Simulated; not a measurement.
**Effective band structure of SrAlSi with a Si vacancy**

Aim: the bands of SrAlSi with a Si vacancy unfolded onto the small cell's zone, to see what the defect does to them.

Calculated with an electronic-structure code; DFT, PBEsol, plane-wave PAW, default files, scalar-relativistic.

## (1) The host crystal

Symmetry: P-6m2, No. 187, hexagonal system. Conventional cell: a = 4.250 Å, b = 4.250 Å, c = 4.779 Å, α = 90.00°, β = 90.00°, γ = 120.00°. Sr has 6 Si at 3.43 Å and 6 Al at 3.43 Å nearest. Nearest to Si lie 3 Al at 2.45 Å and 6 Sr at 3.43 Å. Nearest to Al lie 3 Si at 2.45 Å and 6 Sr at 3.43 Å. Farther neighbours are not listed.

## (2) The host crystal

The perfect host is the reference for the supercell.

Input file input.yaml:

```yaml
crystal:
  lattice:
    - [4.2497802178, 0.0, 0.0]
    - [-2.1248901089, 3.6804176291, 0.0]
    - [0.0, 0.0, 4.77949609]
  atoms:
    - { symbol: Sr, position: [0.0, 0.0, 0.0] }
    - { symbol: Si, position: [0.3333333333, 0.6666666667, 0.5] }
    - { symbol: Al, position: [0.6666666667, 0.3333333333, 0.5] }
kpoints:
  mp_grid: { grid: [6, 6, 6] }
scf:
  occupations: { method: fermi_dirac, width: 0.05 }
  n_extra_bands: 4
hamiltonian:
  xc: pbesol
  pseudopotentials: { kind: paw }
output:
  forces: true
  stress: true
```

On the command line:

```console
$ dft run input.yaml --threads 2 --pin off --max-ram 6144MiB --backend cpu --events-out ev --progress --plain --runs-dir out
```

Numbers of over 12 decimals in the logs are rounded to 6 here.

The log of the run:

```text
scf.n_extra_bands = 4 over 9 filled bands (N_el = 17.0): the run solves 13 bands
Engine: dft, aarch64-unknown-linux-gnu
Pseudopotentials: kind: paw
Pseudopotential: Sr, paw, valence charge 10, recommended cutoff 420 eV (normal), Sr.paw
Pseudopotential: Si, paw, valence charge 4, recommended cutoff 420 eV (normal), Si.paw
Pseudopotential: Al, paw, valence charge 3, recommended cutoff 420 eV (normal), Al.paw
Functional definition: PBEsol
  exchange = pbesol_x
  correlation = pbesol_c
Crystal: 3 atoms, lattice volume = 74.756 Å³
Basis set: ecut = 420 eV, 1473 PW (Γ), exchange–correlation on 60×60×64 points (8 copies of the dense FFT grid, shifted against one another)
Bands: 13, of which v1, the nominal top of the filled ones, is band 9 counted from 1 (8 counted from 0)
Symmetry: 12 space group operations
Space group: P-6m2 (ITA 187), of the structure as read, at distance tolerance 4.2e-5 Å
k-points: 28 of 216 (time reversal used)
Non-local potential: Sr, projectors of the file, l = 0: 3, l = 1: 2, l = 2: 2
Non-local potential: Si, projectors of the file, l = 0: 2, l = 1: 2, l = 2: 2
Non-local potential: Al, projectors of the file, l = 0: 2, l = 1: 2, l = 2: 1
PAW form: soft (Blöchl's): semilocal exchange-correlation on the pseudo side does not see the compensation charge
PAW frozen core: Sr, regenerated for the run's functional, and the local potential with it (the file was generated under x = pbe(κ = 0.804, μ = 0.219515), c = pbe(β = 0.066725))
PAW frozen core: Si, regenerated for the run's functional, and the local potential with it (the file was generated under x = pbe(κ = 0.804, μ = 0.219515), c = pbe(β = 0.066725))
PAW frozen core: Al, regenerated for the run's functional, and the local potential with it (the file was generated under x = pbe(κ = 0.804, μ = 0.219515), c = pbe(β = 0.066725))
PAW one-centre angular grid: Sr, 110 points (default); XC on 64 Gauss nodes
PAW one-centre angular grid: Si, 110 points (default); XC on 64 Gauss nodes
PAW one-centre angular grid: Al, 110 points (default); XC on 64 Gauss nodes
Initial density: superposition of atomic densities (neutral atoms: chi_scale 0, normalization atom), corrected by the library's trained network
Initial wavefunctions: pseudopotential atomic-orbital guess
Functional: x = pbesol(κ = 0.804, μ = 0.123457), c = pbesol(β = 0.046)
SCF iter   1: F=—  HF=-4639.510618 eV  |F-HF|=—  |Δ(HF+E_count)|=         —  Δρ=4.26e-3  dr2=3.26e-2  ethr=1.77e-3  ⟨swp⟩=7.2  Hψ=2745  notcnv=0
preconditioner: auto → none  [metal: Δε(μ)=0.099 eV  Ē_g=6.573 eV  σ=0.050 eV  W_gap=0.44  n_scr=8 (ndim 8)  ℏωp=12.9 eV  f_vac=0.000  D(μ)=1.52/eV (n_scr^D=8)  sad-step TF]
SCF iter   2: F=—  HF=-4639.505139 eV  |F-HF|=—  |Δ(HF+E_count)|=   5.48e-3  Δρ=2.76e-3  dr2=1.49e-2  ethr=1.92e-4  ⟨swp⟩=1.5  Hψ=617  notcnv=0
SCF iter   3: F=—  HF=-4639.502191 eV  |F-HF|=—  |Δ(HF+E_count)|=   2.95e-3  Δρ=9.91e-4  dr2=2.14e-3  ethr=8.76e-5  ⟨swp⟩=2.8  Hψ=643  notcnv=0
SCF iter   4: F=—  HF=-4639.501411 eV  |F-HF|=—  |Δ(HF+E_count)|=   7.80e-4  Δρ=2.87e-4  dr2=9.08e-5  ethr=1.26e-5  ⟨swp⟩=2.2  Hψ=486  notcnv=0
SCF iter   5: F=—  HF=-4639.501374 eV  |F-HF|=—  |Δ(HF+E_count)|=   3.67e-5  Δρ=1.18e-4  dr2=3.16e-5  ethr=5.34e-7  ⟨swp⟩=2.9  Hψ=622  notcnv=0
SCF iter   6: F=—  HF=-4639.501364 eV  |F-HF|=—  |Δ(HF+E_count)|=   9.80e-6  Δρ=3.20e-5  dr2=2.31e-6  ethr=1.86e-7  ⟨swp⟩=2.1  Hψ=461  notcnv=0
SCF iter   7: F=—  HF=-4639.501364 eV  |F-HF|=—  |Δ(HF+E_count)|=   7.56e-7  Δρ=9.78e-6  dr2=1.90e-7  ethr=1.36e-8  ⟨swp⟩=2.1  Hψ=454  notcnv=0
SCF iter   8: F=-4639.501364 eV  HF=-4639.501364 eV  |F-HF|=1.45e-9  |Δ(HF+E_count)|=   5.88e-8  Δρ=1.16e-6  dr2=1.87e-9  ethr=5.88e-10  ⟨swp⟩=5.0  Hψ=1301  notcnv=0
SCF 1 converged in 8 iterations: F = -4639.501364 eV  dr2 = 1.87e-9
  greatest PAW one-centre occupation: 0.986 electrons in one spin orbital (limit 2), on the Sr atom at site 0 (counted from 0), in its partial waves of l = 0
SCF converged after 8 iterations
Free energy (F): -4639.501364 eV
Harris-Foulkes:  -4639.501364 eV  (|F-HF|=1.45e-9)
Internal energy: -4639.488861 eV  (E = F + TS)
E sigma→0 (E₀):  -4639.495112 eV
Entropy (-TS):   -0.012503 eV (-4.168 meV/atom)
Fermi energy:    7.122920 eV
--- Per-component energies (eV) ---
  E_band       = -88.325089
  E_kinetic    = 306.807169
  E_local      = -704.841357  (includes V_loc(G=0)·N_el)
  E_nonlocal   = 239.455017
  E_hartree    = 177.171278
  E_xc         = -264.859092
  E_vxc        = -236.387513  (∫ρ·V_xc dr)
  E_paw        = -3598.198849  (= ΣΔE_a)
  E_vpaw       = -47.700618  (= ΣTr[D̂ρ^β])
  E_aug_tail   = 0.000002  (compensation charges beyond the density's cutoff)
  E_ewald      = -795.208076
  E_core_change = 0.185047  (= ΣΔE_core)
  E_smearing   = -0.012503  (= −TS)
  E_closure    = -0.000000  (closes the sum)
  Σ components = -4639.501364   (vs F -4639.501364, Δ=0.00e0)
--- Forces (eV/Å), atoms counted from 1 ---
  atom   1  Sr     0.00000000    -0.00000000     0.00000000
  atom   2  Si     0.00000000    -0.00000000     0.00000000
  atom   3  Al    -0.00000000     0.00000000     0.00000000
  max |Σ_I F_I| component: 8.33e-17 eV/Å
--- Stress (GPa, compression-positive) ---
       -0.829070       0.000000       0.000000
       -0.000000      -0.829070       0.000000
        0.000000       0.000000      -2.371986
  P = ⅓ Tr σ = -1.3434 GPa (-13.434 kbar)
```

It took 1.5 s on 2 threads of Arm Neoverse V2, shared host; peak memory 0.32 GiB; 2.7 s of CPU time.

Numbers from this step:

* free energy: -4639.5014 eV
* energy at zero smearing: -4639.4951 eV
* smearing term TS: 0.01250 eV
* Fermi energy: 7.123 eV
* symmetry operations: 12
* pressure: -1.343 GPa

The run ends at a pressure of -1.34 GPa.

## (3) Relaxation

System of this step: Sr8Al8Si7. The cell holds 23 atoms: 8 Sr, 7 Si and 8 Al. Its edges and angles: a = 8.776 Å, b = 8.776 Å, c = 9.751 Å, α = 105.5°, β = 74.5°, γ = 66.0°. It derives from SrAlSi. How the cell was made: vacancy; removed: Si. Nearest the centre at fractional (0.583, 0.083, 0.000): Al17 at 2.45 Å, Al18 at 2.45 Å, Al23 at 2.45 Å, Sr1 at 3.43 Å, Sr7 at 3.43 Å, Sr5 at 3.43 Å, Sr2 at 3.43 Å, Sr6 at 3.43 Å.

Atoms near a foreign or missing neighbour move off the ideal sites, so they are relaxed first.

Input file input.yaml:

```yaml
crystal:
  lattice:
    - [0.0, -7.3608352582, -4.77949609]
    - [0.0, -7.3608352582, 4.77949609]
    - [-8.4995604356, 0.0, -4.77949609]
  atoms:
    - { symbol: Sr, position: [0.875, 0.625, 0.75] }
    - { symbol: Sr, position: [0.625, 0.875, 0.25] }
    - { symbol: Sr, position: [0.75, 0.25, 0.5] }
    - { symbol: Sr, position: [0.25, 0.75, 0.5] }
    - { symbol: Sr, position: [0.375, 0.125, 0.75] }
    - { symbol: Sr, position: [0.5, 0.5, 0.0] }
    - { symbol: Sr, position: [0.125, 0.375, 0.25] }
    - { symbol: Sr, position: [0.0, 0.0, 0.0] }
    - { symbol: Si, position: [0.4583333333, 0.7083333333, 0.75] }
    - { symbol: Si, position: [0.2083333333, 0.9583333333, 0.25] }
    - { symbol: Si, position: [0.3333333333, 0.3333333333, 0.5] }
    - { symbol: Si, position: [0.8333333333, 0.8333333333, 0.5] }
    - { symbol: Si, position: [0.9583333333, 0.2083333333, 0.75] }
    - { symbol: Si, position: [0.0833333333, 0.5833333333, 0.0] }
    - { symbol: Si, position: [0.7083333333, 0.4583333333, 0.25] }
    - { symbol: Al, position: [0.6666666667, 0.6666666667, 0.5] }
    - { symbol: Al, position: [0.4166666667, 0.9166666667, 0.0] }
    - { symbol: Al, position: [0.5416666667, 0.2916666667, 0.25] }
    - { symbol: Al, position: [0.0416666667, 0.7916666667, 0.25] }
    - { symbol: Al, position: [0.1666666667, 0.1666666667, 0.5] }
    - { symbol: Al, position: [0.2916666667, 0.5416666667, 0.75] }
    - { symbol: Al, position: [0.9166666667, 0.4166666667, 0.0] }
    - { symbol: Al, position: [0.7916666667, 0.0416666667, 0.75] }
kpoints:
  mp_grid: { grid: [4, 4, 4] }
scf:
  occupations: { method: fermi_dirac, width: 0.05 }
  n_extra_bands: 24
hamiltonian:
  xc: pbesol
  pseudopotentials: { kind: paw }
output:
  forces: true
relax:
  f_tol: 0.04
  max_steps: 40
```

The log of the run:

```text
[...]
Crystal: 23 atoms, lattice volume = 598.047 Å³
Basis set: ecut = 420 eV, 11703 PW (Γ), exchange–correlation on 120×120×144 points (8 copies of the dense FFT grid, shifted against one another)
Bands: 90, of which v1, the nominal top of the filled ones, is band 66 counted from 1 (65 counted from 0)
Symmetry: 4 space group operations
[...]
k-points: 18 of 64 (time reversal used)
[...]
SCF iter   1: F=—  HF=-36492.298511 eV  |F-HF|=—  |Δ(HF+E_count)|=         —  Δρ=3.62e-3  dr2=1.92e-1  ethr=1.77e-3  ⟨swp⟩=12.1  Hψ=10411  notcnv=0  defer=93
[...]
SCF iter   6: F=-36492.232025 eV  HF=-36492.232026 eV  |F-HF|=1.84e-6  |Δ(HF+E_count)|=   1.42e-6  Δρ=1.12e-5  dr2=2.85e-6  ethr=1.61e-8  ⟨swp⟩=2.9  Hψ=5203  notcnv=0
SCF 1 converged in 6 iterations: F = -36492.232025 eV  dr2 = 2.85e-6
[...]
relax step   1: F+E_penalty+E_count = -36492.23202453 eV  Δ(F+E_penalty+E_count) = +0.000e0 eV  max|allowed force component| = 4.721e-1 eV/Å  Δτ_max = 0.0000 Å  (6 SCF iters, dr2 threshold 4.00e-5 eV, accepted)
[...]
iter 1 solved again at ethr=2.56e-5 eV; its pass at ethr=3.10e-3 eV (dr2=3.38e-2 eV) is discarded
[...]
SCF iter   5: F=-36492.355420 eV  HF=-36492.355421 eV  |F-HF|=8.01e-7  |Δ(HF+E_count)|=   2.43e-6  Δρ=1.43e-5  dr2=1.53e-6  ethr=1.06e-8  ⟨swp⟩=5.0  Hψ=5137  notcnv=0
SCF 2 converged in 5 iterations: F = -36492.355420 eV  dr2 = 1.53e-6
relax step   2: F+E_penalty+E_count = -36492.35542016 eV  Δ(F+E_penalty+E_count) = -1.234e-1 eV  max|allowed force component| = 1.976e-1 eV/Å  Δτ_max = 0.1141 Å  (5 SCF iters, dr2 threshold 1.39e-5 eV, accepted)
SCF iter   1: F=—  HF=-36492.396029 eV  |F-HF|=—  |Δ(HF+E_count)|=         —  Δρ=1.71e-3  dr2=7.46e-2  ethr=1.32e-4  ⟨swp⟩=5.8  Hψ=3838  notcnv=0  defer=199
[...]
SCF iter   5: F=-36492.384386 eV  HF=-36492.384387 eV  |F-HF|=4.92e-7  |Δ(HF+E_count)|=   6.49e-6  Δρ=1.22e-5  dr2=1.47e-6  ethr=1.85e-9  ⟨swp⟩=3.6  Hψ=6741  notcnv=0
SCF 3 converged in 5 iterations: F = -36492.384386 eV  dr2 = 1.47e-6
[...]
relax step   3: F+E_penalty+E_count = -36492.38438627 eV  Δ(F+E_penalty+E_count) = -2.897e-2 eV  max|allowed force component| = 2.682e-2 eV/Å  Δτ_max = 0.0908 Å  (5 SCF iters, dr2 threshold 2.44e-6 eV, accepted)
[...]
SCF iter   3: F=-36492.384387 eV  HF=-36492.384387 eV  |F-HF|=4.09e-8  |Δ(HF+E_count)|=   5.27e-8  Δρ=1.71e-6  dr2=6.98e-8  ethr=7.58e-11  ⟨swp⟩=3.2  Hψ=6407  notcnv=0
SCF 4 converged in 3 iterations: F = -36492.384387 eV  dr2 = 6.98e-8
relax step   4: F+E_penalty+E_count = -36492.38438660 eV  Δ(F+E_penalty+E_count) = -3.334e-7 eV  max|allowed force component| = 2.676e-2 eV/Å  Δτ_max = 0.0000 Å  (3 SCF iters, accepted)
NSCF: frozen V_eff on 18 k-points
the band table was solved once a step of the walk had ended and its energy, with any forces and stress, was formed, with the checks that follow a solve (9627 applications of the Hamiltonian). They found nothing against the state; the energy, forces and stress were not computed again (output.eigenvalues in the input reference)
SCF converged after 3 iterations
Free energy (F): -36492.384387 eV
[...]
Internal energy: -36492.291515 eV  (E = F + TS)
E sigma→0 (E₀):  -36492.337951 eV
Entropy (-TS):   -0.092872 eV (-4.038 meV/atom)
Fermi energy:    6.745781 eV
[...]
--- Forces (eV/Å), atoms counted from 1 ---
  atom   1  Sr     0.01737664    -0.00828529    -0.01295849
  atom   2  Sr    -0.01737664    -0.00828529    -0.01295849
  atom   3  Sr     0.00000000     0.01077195     0.00000000
  atom   4  Sr    -0.00000000     0.01077195     0.00000000
  atom   5  Sr     0.01737664    -0.00828529     0.01295849
  atom   6  Sr    -0.00000000     0.00487835     0.01011908
  atom   7  Sr    -0.01737664    -0.00828529     0.01295849
  atom   8  Sr     0.00000000     0.00487835    -0.01011908
  atom   9  Si     0.00981462    -0.01096532    -0.00000000
  atom  10  Si    -0.00981462    -0.01096532    -0.00000000
  atom  11  Si    -0.00288550     0.01584817     0.00000000
  atom  12  Si     0.00288550     0.01584817     0.00000000
  atom  13  Si    -0.01174222     0.00817942    -0.00000000
  atom  14  Si    -0.00000000    -0.01769724     0.00000000
  atom  15  Si     0.01174222     0.00817942    -0.00000000
  atom  16  Al    -0.00477451    -0.00704210    -0.00000000
  atom  17  Al    -0.00000000    -0.00422246     0.00000000
  atom  18  Al     0.02675738     0.01164004     0.00000000
  atom  19  Al    -0.00565789    -0.01271938     0.00000000
  atom  20  Al     0.00477451    -0.00704210    -0.00000000
  atom  21  Al     0.00565789    -0.01271938    -0.00000000
  atom  22  Al     0.00000000     0.01386416     0.00000000
  atom  23  Al    -0.02675738     0.01164004     0.00000000
  max |Σ_I F_I| component: 1.45e-5 eV/Å
--- Band table (eV; the first three rows and the last of 18) ---
  k-point 0: bands = [... 62 lower, 6.3290, 6.5912, 6.6684, 6.7136, 6.7230, 6.7471, 6.8232, 7.2648, ... 20 higher]
  k-point 1: bands = [... 62 lower, 6.1211, 6.1566, 6.4733, 6.7258, 6.7649, 6.9724, 7.1815, 7.4755, ... 20 higher]
  k-point 2: bands = [... 62 lower, 5.7537, 6.3200, 6.3502, 6.7524, 7.0793, 7.1195, 7.1264, 7.2621, ... 20 higher]
  k-point 17: bands = [... 62 lower, 6.1287, 6.3002, 6.6833, 6.8800, 7.0604, 7.4319, 7.4473, 7.7973, ... 20 higher]
--- Relaxed structure (4 steps of the walk, 4 accepted, 0 SCFs on fresh bases) ---
  F+E_penalty+E_count = -36492.38438660 eV   max|allowed force component| = 2.676e-2 eV/Å
  atoms:
    - { symbol: Sr, position: [0.875518, 0.622774, 0.748468] }
    - { symbol: Sr, position: [0.623987, 0.874306, 0.251532] }
    - { symbol: Sr, position: [0.747385, 0.247385, 0.5] }
    - { symbol: Sr, position: [0.247385, 0.747385, 0.5] }
    - { symbol: Sr, position: [0.374306, 0.123987, 0.748468] }
    - { symbol: Sr, position: [0.499238, 0.511125, 1.352660616824164e-18] }
    - { symbol: Sr, position: [0.122774, 0.375518, 0.251532] }
    - { symbol: Sr, position: [0.011125, -0.00076197, 1.3526606168241652e-18] }
    - { symbol: Si, position: [0.454664, 0.708263, 0.753599] }
    - { symbol: Si, position: [0.208263, 0.954664, 0.246401] }
    - { symbol: Si, position: [0.339347, 0.329962, 0.490615] }
    - { symbol: Si, position: [0.829962, 0.839347, 0.509385] }
    - { symbol: Si, position: [0.959006, 0.206575, 0.747570] }
    - { symbol: Si, position: [0.084232, 0.584232, 1.1731324673519437e-19] }
    - { symbol: Si, position: [0.706575, 0.459006, 0.252430] }
    - { symbol: Al, position: [0.665443, 0.668155, 0.502711] }
    - { symbol: Al, position: [0.427607, 0.927607, 3.013698088611157e-18] }
    - { symbol: Al, position: [0.549568, 0.276338, 0.226769] }
    - { symbol: Al, position: [0.037185, 0.791137, 0.253952] }
    - { symbol: Al, position: [0.168155, 0.165443, 0.497289] }
    - { symbol: Al, position: [0.291137, 0.537185, 0.746048] }
    - { symbol: Al, position: [0.917466, 0.417466, 0] }
    - { symbol: Al, position: [0.776338, 0.049568, 0.773231] }
```

Run time: 2.3 min. Hardware: 2 threads; peak memory 1.3 GiB; 4.6 min of CPU time.

Step by step:

| step | energy less that of the first step (eV) | largest force component (eV/Å) |
| --- | --- | --- |
| 1 | 0.0000 | 0.4721 |
| 2 | -0.1234 | 0.1976 |
| 3 | -0.1524 | 0.0268 |
| 4 | -0.1524 | 0.0268 |

The run keeps the 4 symmetry operations that it works with, so distortions that break them were not tested.

The atoms that moved most (Å):

| atom | dx | dy | dz | length |
| --- | --- | --- | --- | --- |
| Al23 | -0.197 | 0.055 | 0.000 | 0.205 |
| Al18 | 0.197 | 0.055 | 0.000 | 0.205 |
| Al17 | 0.000 | -0.161 | 0.000 | 0.161 |
| Sr6 | 0.000 | -0.076 | 0.057 | 0.095 |
| Sr8 | 0.000 | -0.076 | -0.057 | 0.095 |
| Si12 | -0.080 | -0.019 | 0.000 | 0.082 |
| Si11 | 0.080 | -0.019 | 0.000 | 0.082 |
| Al21 | 0.034 | 0.037 | 0.000 | 0.050 |

This step gave:

```
free energy             : -36492.3844 eV
energy at zero smearing : -36492.3380 eV
smearing term TS        : 0.09287 eV
Fermi energy            : 6.746 eV
symmetry operations     : 4
```

The relaxation ends 6.6 meV an atom lower, with a largest force component of 0.027 eV/Å.

(Continued in part 2 of 3.)

[Logs are printed without paths, hosts, clocks, repeated set-up lines and the standing remarks that a program may print on its own settings, such as how far it seeks lower states.]

[Hosts, paths, dates, database ids (printed as entryN), source tags and the programs' standing remarks are cut or masked in the printed files.]

[Maps of the electrostatic potential energy from the program leave out the sawtooth potential of an applied field or a dipole correction, so their vacuum need not be flat; work functions include it.]
